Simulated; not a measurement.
# Ce (Fm-3m, 1 atom in the cell): phonon inputs changed

Wanted: the effect of changed and faulty phonon settings on Ce (Fm-3m, 1 atom in the cell).

Program: an electronic-structure code. Level of theory: DFT PBEsol, scalar-relativistic, plane waves, PAW. Results are calculated unless marked as measured.

### 1. The structure

The structure is cubic, space group Fm-3m (No. 225). The conventional cell has a = 4.579 Å, b = 4.579 Å, c = 4.579 Å, α = 90.00°, β = 90.00°, γ = 90.00°. Nearest to Ce lie 12 Ce at 3.24 Å.

Structure file:

```cif
data_structure
_symmetry_space_group_name_H-M 'P 1'
_symmetry_Int_Tables_number 1
_cell_length_a 3.2377
_cell_length_b 3.2377
_cell_length_c 3.2377
_cell_angle_alpha 60.000
_cell_angle_beta 60.000
_cell_angle_gamma 60.000
_cell_volume 24.00
loop_
_atom_site_label
_atom_site_type_symbol
_atom_site_fract_x
_atom_site_fract_y
_atom_site_fract_z
_atom_site_occupancy
Ce1 Ce 0.00000 0.00000 0.00000 1
```

### 2. Phonons on a q mesh

The cell comes from relaxations at this level that are not shown. Stability and thermal properties need the whole zone. Linear response on a 4×4×4 q mesh gives force constants as far as a supercell of that size would.

input.yaml reads:

```yaml
crystal:
  lattice:
    - [0.0, 2.2893756458, 2.2893756458]
    - [2.2893756458, 0.0, 2.2893756458]
    - [2.2893756458, 2.2893756458, 0.0]
  atoms:
    - { symbol: Ce, position: [0.0, 0.0, 0.0] }
kpoints:
  mp_grid: { grid: [16, 16, 16] }
hamiltonian:
  xc: pbesol
scf:
  occupations: { method: methfessel_paxton, width: 0.2 }
output:
  eigenvalues: true
phonons:
  method: dfpt
  qmesh: [4, 4, 4]
  temperatures: { t_max: 1000, t_step: 50 }
  qpath:
    path:
      - [[0.0, 0.0, 0.0], [0.5, 0.0, 0.5], [0.625, 0.25, 0.625]]
      - [[0.375, 0.375, 0.75], [0.0, 0.0, 0.0], [0.5, 0.5, 0.5], [0.5, 0.25, 0.75], [0.5, 0.0, 0.5]]
    npoints: 10
```

The run is started by

```
dft run input.yaml --threads 4 --pin off --max-ram 14336MiB --backend cpu --events-out ev --progress --plain --runs-dir out
```

Numbers of over 12 decimals in the logs are rounded to 6 here.

Output:

```text
band count auto-derived: 16 (N_el = 12.0; filled up to band 6; 10 by the electrons, moments and atoms)
Engine: dft, aarch64-unknown-linux-gnu
Pseudopotentials: kind: paw
Pseudopotential: Ce, paw, valence charge 12, recommended cutoff 420 eV (normal), Ce.paw
Functional definition: PBEsol
  exchange = pbesol_x
  correlation = pbesol_c
Crystal: 1 atoms, lattice volume = 23.998 Å³
Basis set: ecut = 420 eV, 459 PW (Γ), exchange–correlation on 48×48×48 points (8 copies of the dense FFT grid, shifted against one another)
Bands: 16, of which v1, the nominal top of the filled ones, is band 6 counted from 1 (5 counted from 0)
Symmetry: 48 space group operations
k-points: 145 of 4096
Non-local potential: Ce, projectors of the file, l = 0: 3, l = 1: 2, l = 2: 2, l = 3: 3
PAW form: soft (Blöchl's): semilocal exchange-correlation on the pseudo side does not see the compensation charge
PAW frozen core: Ce, regenerated for the run's functional, and the local potential with it (the file was generated under x = pbe(κ = 0.804, μ = 0.219515), c = pbe(β = 0.066725))
PAW one-centre angular grid: Ce, 590 points (default); XC on 64 Gauss nodes
Initial density: superposition of atomic densities (chi_scale 0.1, normalization cell)
Initial wavefunctions: pseudopotential atomic-orbital guess
Functional: x = pbesol(κ = 0.804, μ = 0.123457), c = pbesol(β = 0.046)
SCF iter   1: F=—  HF=-6488.867785 eV  |F-HF|=—  |Δ(HF+E_count)|=         —  Δρ=2.71e-1  dr2=1.14e1  ethr=3.10e-3  ⟨swp⟩=4.9  Hψ=12719  notcnv=0
preconditioner: auto → none  [metal: Δε(μ)=0.048 eV  Ē_g=15.541 eV  σ=0.200 eV  W_gap=0.20  n_scr=8 (ndim 8)  ℏωp=24.0 eV  f_vac=0.003  D(μ)=0.72/eV (n_scr^D=0)  sad-step TF]
SCF iter   2: F=—  HF=-6484.784181 eV  |F-HF|=—  |Δ(HF+E_count)|=    4.08e0  S|Δr|=    0.00e0  Δρ=7.75e-2  dr2=4.83e-1  ethr=3.10e-3  ⟨swp⟩=4.2  Hψ=7709  notcnv=0  defer=226
SCF iter   3: F=—  HF=-6484.802959 eV  |F-HF|=—  |Δ(HF+E_count)|=   1.88e-2  S|Δr|=    0.00e0  Δρ=4.18e-2  dr2=2.57e-1  ethr=3.10e-3  ⟨swp⟩=4.0  Hψ=5039  notcnv=0  defer=225
SCF iter   4: F=—  HF=-6485.049876 eV  |F-HF|=—  |Δ(HF+E_count)|=   2.47e-1  S|Δr|=    0.00e0  Δρ=7.34e-2  dr2=1.07e0  ethr=2.14e-3  ⟨swp⟩=3.9  Hψ=5819  notcnv=0  defer=184  recentre
SCF iter   5: F=—  HF=-6484.837604 eV  |F-HF|=—  |Δ(HF+E_count)|=   2.12e-1  S|Δr|=    0.00e0  Δρ=9.48e-3  dr2=9.27e-3  ethr=2.14e-3  ⟨swp⟩=3.9  Hψ=5572  notcnv=0  defer=181
SCF iter   6: F=—  HF=-6484.851699 eV  |F-HF|=—  |Δ(HF+E_count)|=   1.41e-2  S|Δr|=    0.00e0  Δρ=1.51e-2  dr2=4.39e-2  ethr=7.72e-5  ⟨swp⟩=2.1  Hψ=4458  notcnv=0  defer=162
SCF iter   7: F=—  HF=-6484.846540 eV  |F-HF|=—  |Δ(HF+E_count)|=   5.16e-3  S|Δr|=    0.00e0  Δρ=4.85e-3  dr2=4.43e-3  ethr=7.72e-5  ⟨swp⟩=2.8  Hψ=3988  notcnv=0  defer=161
SCF iter   8: F=—  HF=-6484.845963 eV  |F-HF|=—  |Δ(HF+E_count)|=   5.77e-4  S|Δr|=    0.00e0  Δρ=9.87e-4  dr2=1.89e-4  ethr=3.69e-5  ⟨swp⟩=2.1  Hψ=2923  notcnv=0  defer=156
SCF iter   9: F=—  HF=-6484.845937 eV  |F-HF|=—  |Δ(HF+E_count)|=   2.63e-5  S|Δr|=    0.00e0  Δρ=8.37e-5  dr2=1.62e-6  ethr=1.57e-6  ⟨swp⟩=1.8  Hψ=2533  notcnv=0  defer=156
SCF iter  10: F=—  HF=-6484.845937 eV  |F-HF|=—  |Δ(HF+E_count)|=   1.72e-7  S|Δr|=    0.00e0  Δρ=1.85e-5  dr2=1.28e-8  ethr=1.35e-8  ⟨swp⟩=2.3  Hψ=3223  notcnv=0  defer=156
SCF iter  11: F=—  HF=-6484.845937 eV  |F-HF|=—  |Δ(HF+E_count)|=   4.39e-9  S|Δr|=    0.00e0  Δρ=8.74e-6  dr2=1.31e-8  ethr=1.07e-10  ⟨swp⟩=2.3  Hψ=3148  notcnv=0  defer=156
SCF iter  12: F=—  HF=-6484.845937 eV  |F-HF|=—  |Δ(HF+E_count)|=   1.80e-9  S|Δr|=    0.00e0  Δρ=1.93e-6  dr2=4.59e-10  ethr=1.07e-10  ⟨swp⟩=1.1  Hψ=2151  notcnv=0  defer=156
SCF iter  13: F=-6484.845937 eV  HF=-6484.845937 eV  |F-HF|=3.64e-12  |Δ(HF+E_count)|=  2.18e-11  S|Δr|=    0.00e0  Δρ=1.99e-7  dr2=3.00e-12  ethr=1.00e-12  ⟨swp⟩=10.1  Hψ=12803  notcnv=0
SCF 1 converged in 13 iterations: F = -6484.845937 eV  dr2 = 3.00e-12
  greatest PAW one-centre occupation: 0.980 electrons in one spin orbital (limit 2), on the Ce atom at site 0 (counted from 0), in its partial waves of l = 0
NSCF: frozen V_eff on 145 k-points
NSCF: frozen V_eff on 349 k-points
DFPT response loops at q = (0, 0, 0) (fractional): preconditioner auto → Kerker (q_TF=auto, 2.431 Å⁻¹) (partly filled bands, converged f_vac=0.006); β = 1.00, the filter's whole step (`scf.mixing.beta` (0.50) is not read by the response loops under this deck's `scf.mixing.preconditioner`; to damp them name `kerker` or `kerker_dos`, under which they read `scf.mixing.beta`, and type it under 1.00, their step now; both keys bind the ground state too); Broyden in place of MSR1
NSCF: frozen V_eff on 4352 k-points
DFPT response loops at q = (0, 0, 0.25) (fractional): mixed as the last ones told, above
NSCF: frozen V_eff on 2196 k-points
DFPT response loops at q = (0, 0, -0.5) (fractional): mixed as the last ones told, above
NSCF: frozen V_eff on 2320 k-points
DFPT response loops at q = (0, 0.25, 0.25) (fractional): mixed as the last ones told, above
NSCF: frozen V_eff on 8192 k-points
DFPT response loops at q = (0, 0.25, -0.5) (fractional): mixed as the last ones told, above
NSCF: frozen V_eff on 4352 k-points
DFPT response loops at q = (0, 0.25, -0.25) (fractional): mixed as the last ones told, above
NSCF: frozen V_eff on 1242 k-points
DFPT response loops at q = (0, -0.5, -0.5) (fractional): mixed as the last ones told, above
NSCF: frozen V_eff on 2320 k-points
DFPT response loops at q = (0.25, -0.5, -0.25) (fractional): mixed as the last ones told, above
SCF converged after 13 iterations
Stability not checked: this state was not tested for a lower state beside it, because cold or Methfessel-Paxton smearing, or corrected tetrahedra, fill the levels in a way that the test cannot read (fill_not_monotonic; see scf.lower_state_search)
Free energy (F): -6484.845937 eV
Harris-Foulkes:  -6484.845937 eV  (|F-HF|=3.64e-12)
Internal energy: -6484.850439 eV  (E = F + TS)
E sigma→0 (E₀):  -6484.847063 eV
Entropy (-TS):   0.004502 eV (4.502 meV/atom)
Fermi energy:    18.123644 eV
--- Per-component energies (eV) ---
  E_band       = 41.344403
  E_kinetic    = 376.177636
  E_local      = -262.668372  (includes V_loc(G=0)·N_el)
  E_nonlocal   = -38.901532
  E_hartree    = 91.851787
  E_xc         = -223.624666
  E_vxc        = -249.861667  (∫ρ·V_xc dr)
  E_paw        = -5389.753438  (= ΣΔE_a)
  E_vpaw       = 32.894765  (= ΣTr[D̂ρ^β])
  E_aug_tail   = 0.000000  (compensation charges beyond the density's cutoff)
  E_ewald      = -1038.158149
  E_core_change = 0.226296  (= ΣΔE_core)
  E_smearing   = 0.004502  (= −TS)
  E_closure    = 0.000000  (closes the sum)
  Σ components = -6484.845937   (vs F -6484.845937, Δ=0.00e0)
--- Band table (eV; the first three rows and the last of 145) ---
  k-point 0: bands = [... 2 lower, 2.5462, 2.5462, 15.4808, 17.7871, 18.5073, 18.5073, 18.5073, 19.3955, ... 6 higher]
  k-point 1: bands = [... 2 lower, 2.5273, 2.5273, 15.6868, 17.7201, 18.4876, 18.5139, 18.5139, 19.2278, ... 6 higher]
  k-point 2: bands = [... 2 lower, 2.4741, 2.4741, 16.1837, 17.6106, 18.4310, 18.5341, 18.5341, 19.0237, ... 6 higher]
  k-point 144: bands = [... 2 lower, 0.0762, 1.0620, 16.7541, 18.0950, 18.0950, 18.2874, 18.8829, 18.8829, ... 6 higher]
--- Phonons (Γ-DFPT): 1 representative perturbation + reference (Σ response iterations 4) ---
  ASR residual: 4.048e-6 → 0.000e0 eV/Å²; symmetrization residual: 1.940e-11 eV/Å²
  ASR residual per site (eV/Å²): 4.05e-6
  Γ frequencies (cm⁻¹): 0.00 0.00 0.00
--- Phonons (arbitrary-q DFPT): 8 irreducible q on the 4×4×4 mesh ---
  q = [0.0000, 0.0000, 0.0000] (star 1, of the zone-centre solve; hermiticity 7.64e-8, symmetrization 4.79e-6): 0.00 0.00 0.00
  q = [0.0000, 0.0000, 0.2500] (star 8, 1 solved perturbation on 2176 of 4096 k-point pairs; hermiticity 2.52e-13, symmetrization 1.42e-12): 44.79 44.79 102.02
  q = [0.0000, 0.0000, -0.5000] (star 4, 1 solved perturbation on 1098 of 4096 k-point pairs; hermiticity 1.01e-13, symmetrization 4.15e-12): 39.97 39.97 128.19
  q = [0.0000, 0.2500, 0.2500] (star 6, 2 solved perturbations in 1808 linear systems a pass and spin channel, the states on 1160 of 4096 k-point pairs; hermiticity 5.52e-14, symmetrization 2.24e-13): 67.99 67.99 97.84
  q = [0.0000, 0.2500, -0.5000] (star 24, 2 solved perturbations in 6272 linear systems a pass and spin channel, the states on 4096 of 4096 k-point pairs; hermiticity 9.13e-7, symmetrization 1.60e-13): 66.88 102.90 131.01
  q = [0.0000, 0.2500, -0.2500] (star 12, 2 solved perturbations in 3336 linear systems a pass and spin channel, the states on 2176 of 4096 k-point pairs; hermiticity 4.76e-14, symmetrization 7.25e-13): 66.58 103.59 124.36
  q = [0.0000, -0.5000, -0.5000] (star 3, 2 solved perturbations in 970 linear systems a pass and spin channel, the states on 621 of 4096 k-point pairs; hermiticity 5.62e-14, symmetrization 8.79e-14): 64.80 64.80 125.86
  q = [0.2500, -0.5000, -0.2500] (star 6, 2 solved perturbations in 1749 linear systems a pass and spin channel, the states on 1160 of 4096 k-point pairs; hermiticity 8.48e-14, symmetrization 3.05e-14): 108.61 114.70 114.70
  sum rule: each row above includes the acoustic sum rule's correction from the zone centre's row sums; it moved no ω² by more than (0.09 cm⁻¹)²
  mesh force constants: q→R imaginary residual 0.00e0; ASR residual 4.048e-6 → 0.000e0 eV/Å²; symmetrization residual 6.217e-15 eV/Å²
  interpolated dispersion: 62 rows × 3 modes
  density of states and harmonic sums: on the 24×24×24 q-mesh, interpolated from the force constants of a 4×4×4 supercell (no non-analytic term)
  largest difference from the sums on the solved wave vectors: F 8.65e-3 eV, S 1.27e-5 and C_V 4.02e-6 eV/K
  zero-point energy: 0.016944 eV/cell   skipped modes (ω ≤ 0): 3   left out of the sums: 7.23e-5 of the cell's modes: C_V's classical limit lies that fraction below 3 k_B per atom; for a crystal, a wire or a layer, F and S can be off by more, and a phonons.interpolated_qmesh denser along its periods is the remedy for the sampling
```

Wall time 3.5 min (4 threads of Arm Neoverse V2, shared host); peak memory 3.8 GiB.

This run has no spin polarisation, although Ce can carry a moment.

Numbers from this step:

```yaml
volume_per_atom: 24.00 Å³
gap_on_the_k_mesh: 0 eV
sum_rule_residual_before_enforcement: 4.05e-6 eV/Å²
lowest_frequency_on_the_path: 0 cm⁻¹
highest_frequency_on_the_path_or_at_a_solved_wavevector: 136.6 cm⁻¹
mean_frequency: 91.1 cm⁻¹
debye_temperature_second_moment: 177 K
logarithmic_mean_frequency: 86.2 cm⁻¹
lowest_mode_on_the_q_mesh_acoustic_modes_at_gamma_apart: 39.97 cm⁻¹
zero_point_energy_per_atom: 16.94 meV
heat_capacity_at_300_k: 24.51 J/(mol atoms K)
vibrational_entropy_at_300_k: 47.19 J/(mol atoms K)
```

Frequencies (cm⁻¹) solved at each irreducible wavevector; negative means imaginary. Frequencies by wavevector, by row:

| q in reciprocal lattice units | star | mode 1 | mode 2 | mode 3 |
| --- | --- | --- | --- | --- |
| 0 0 0 | 1 | 0 | 0 | 0 |
| 0 0 0.25 | 8 | 44.8 | 44.8 | 102 |
| 0 0 -0.5 | 4 | 40 | 40 | 128.2 |
| 0 0.25 0.25 | 6 | 68 | 68 | 97.8 |
| 0 0.25 -0.5 | 24 | 66.9 | 102.9 | 131 |
| 0 0.25 -0.25 | 12 | 66.6 | 103.6 | 124.4 |
| 0 -0.5 -0.5 | 3 | 64.8 | 64.8 | 125.9 |
| 0.25 -0.5 -0.25 | 6 | 108.6 | 114.7 | 114.7 |

Symmetry leaves 8 wavevectors to solve. The lowest mode among them, the acoustic zeros apart, lies at q = (0, 0, -0.5) and is real, 40.0 cm⁻¹.

### 3. Test: a path without a q mesh

The change under test: a path without a q mesh. Against the base run the input also has a cap on SCF iterations.

input.yaml, the sections that differ from step 2:

```yaml
scf:
  occupations: { method: methfessel_paxton, width: 0.2 }
  max_iter: 90
phonons:
  method: dfpt
  qpath: { path: [[0, 0, 0], [0.5, 0, 0]], npoints: 10 }
# crystal, kpoints, hamiltonian, output: as in step 2
```

Output:

```text
Error: invalid value for `phonons.qpath`: set with method: dfpt but no qmesh — the dispersion is interpolated from the force constants that qmesh's solves give; without qmesh the run has at most the zone centre's force constants, and it interpolates nothing from them; set qmesh ([4, 4, 4], say), the mesh of wave vectors that is solved, alongside qpath
```

Run time: 0.02 s. Hardware: 4 threads; peak memory 0.031 GiB.

The program refused the input before any cycle.

The program's message: “Error: invalid value for `phonons.qpath`: set with method: dfpt but no qmesh — the dispersion is interpolated from the force constants that qmesh's solves give; without qmesh the run has at most the z …”

The fault put into the input: a path without a q mesh.

(Part 1 of 2 ends here.)

[Logs are printed without paths, hosts, clocks, repeated set-up lines and the standing remarks that a program may print on its own settings, such as how far it seeks lower states.]

[Hosts, paths, dates, database ids (printed as entryN), source tags and the programs' standing remarks are cut or masked in the printed files.]
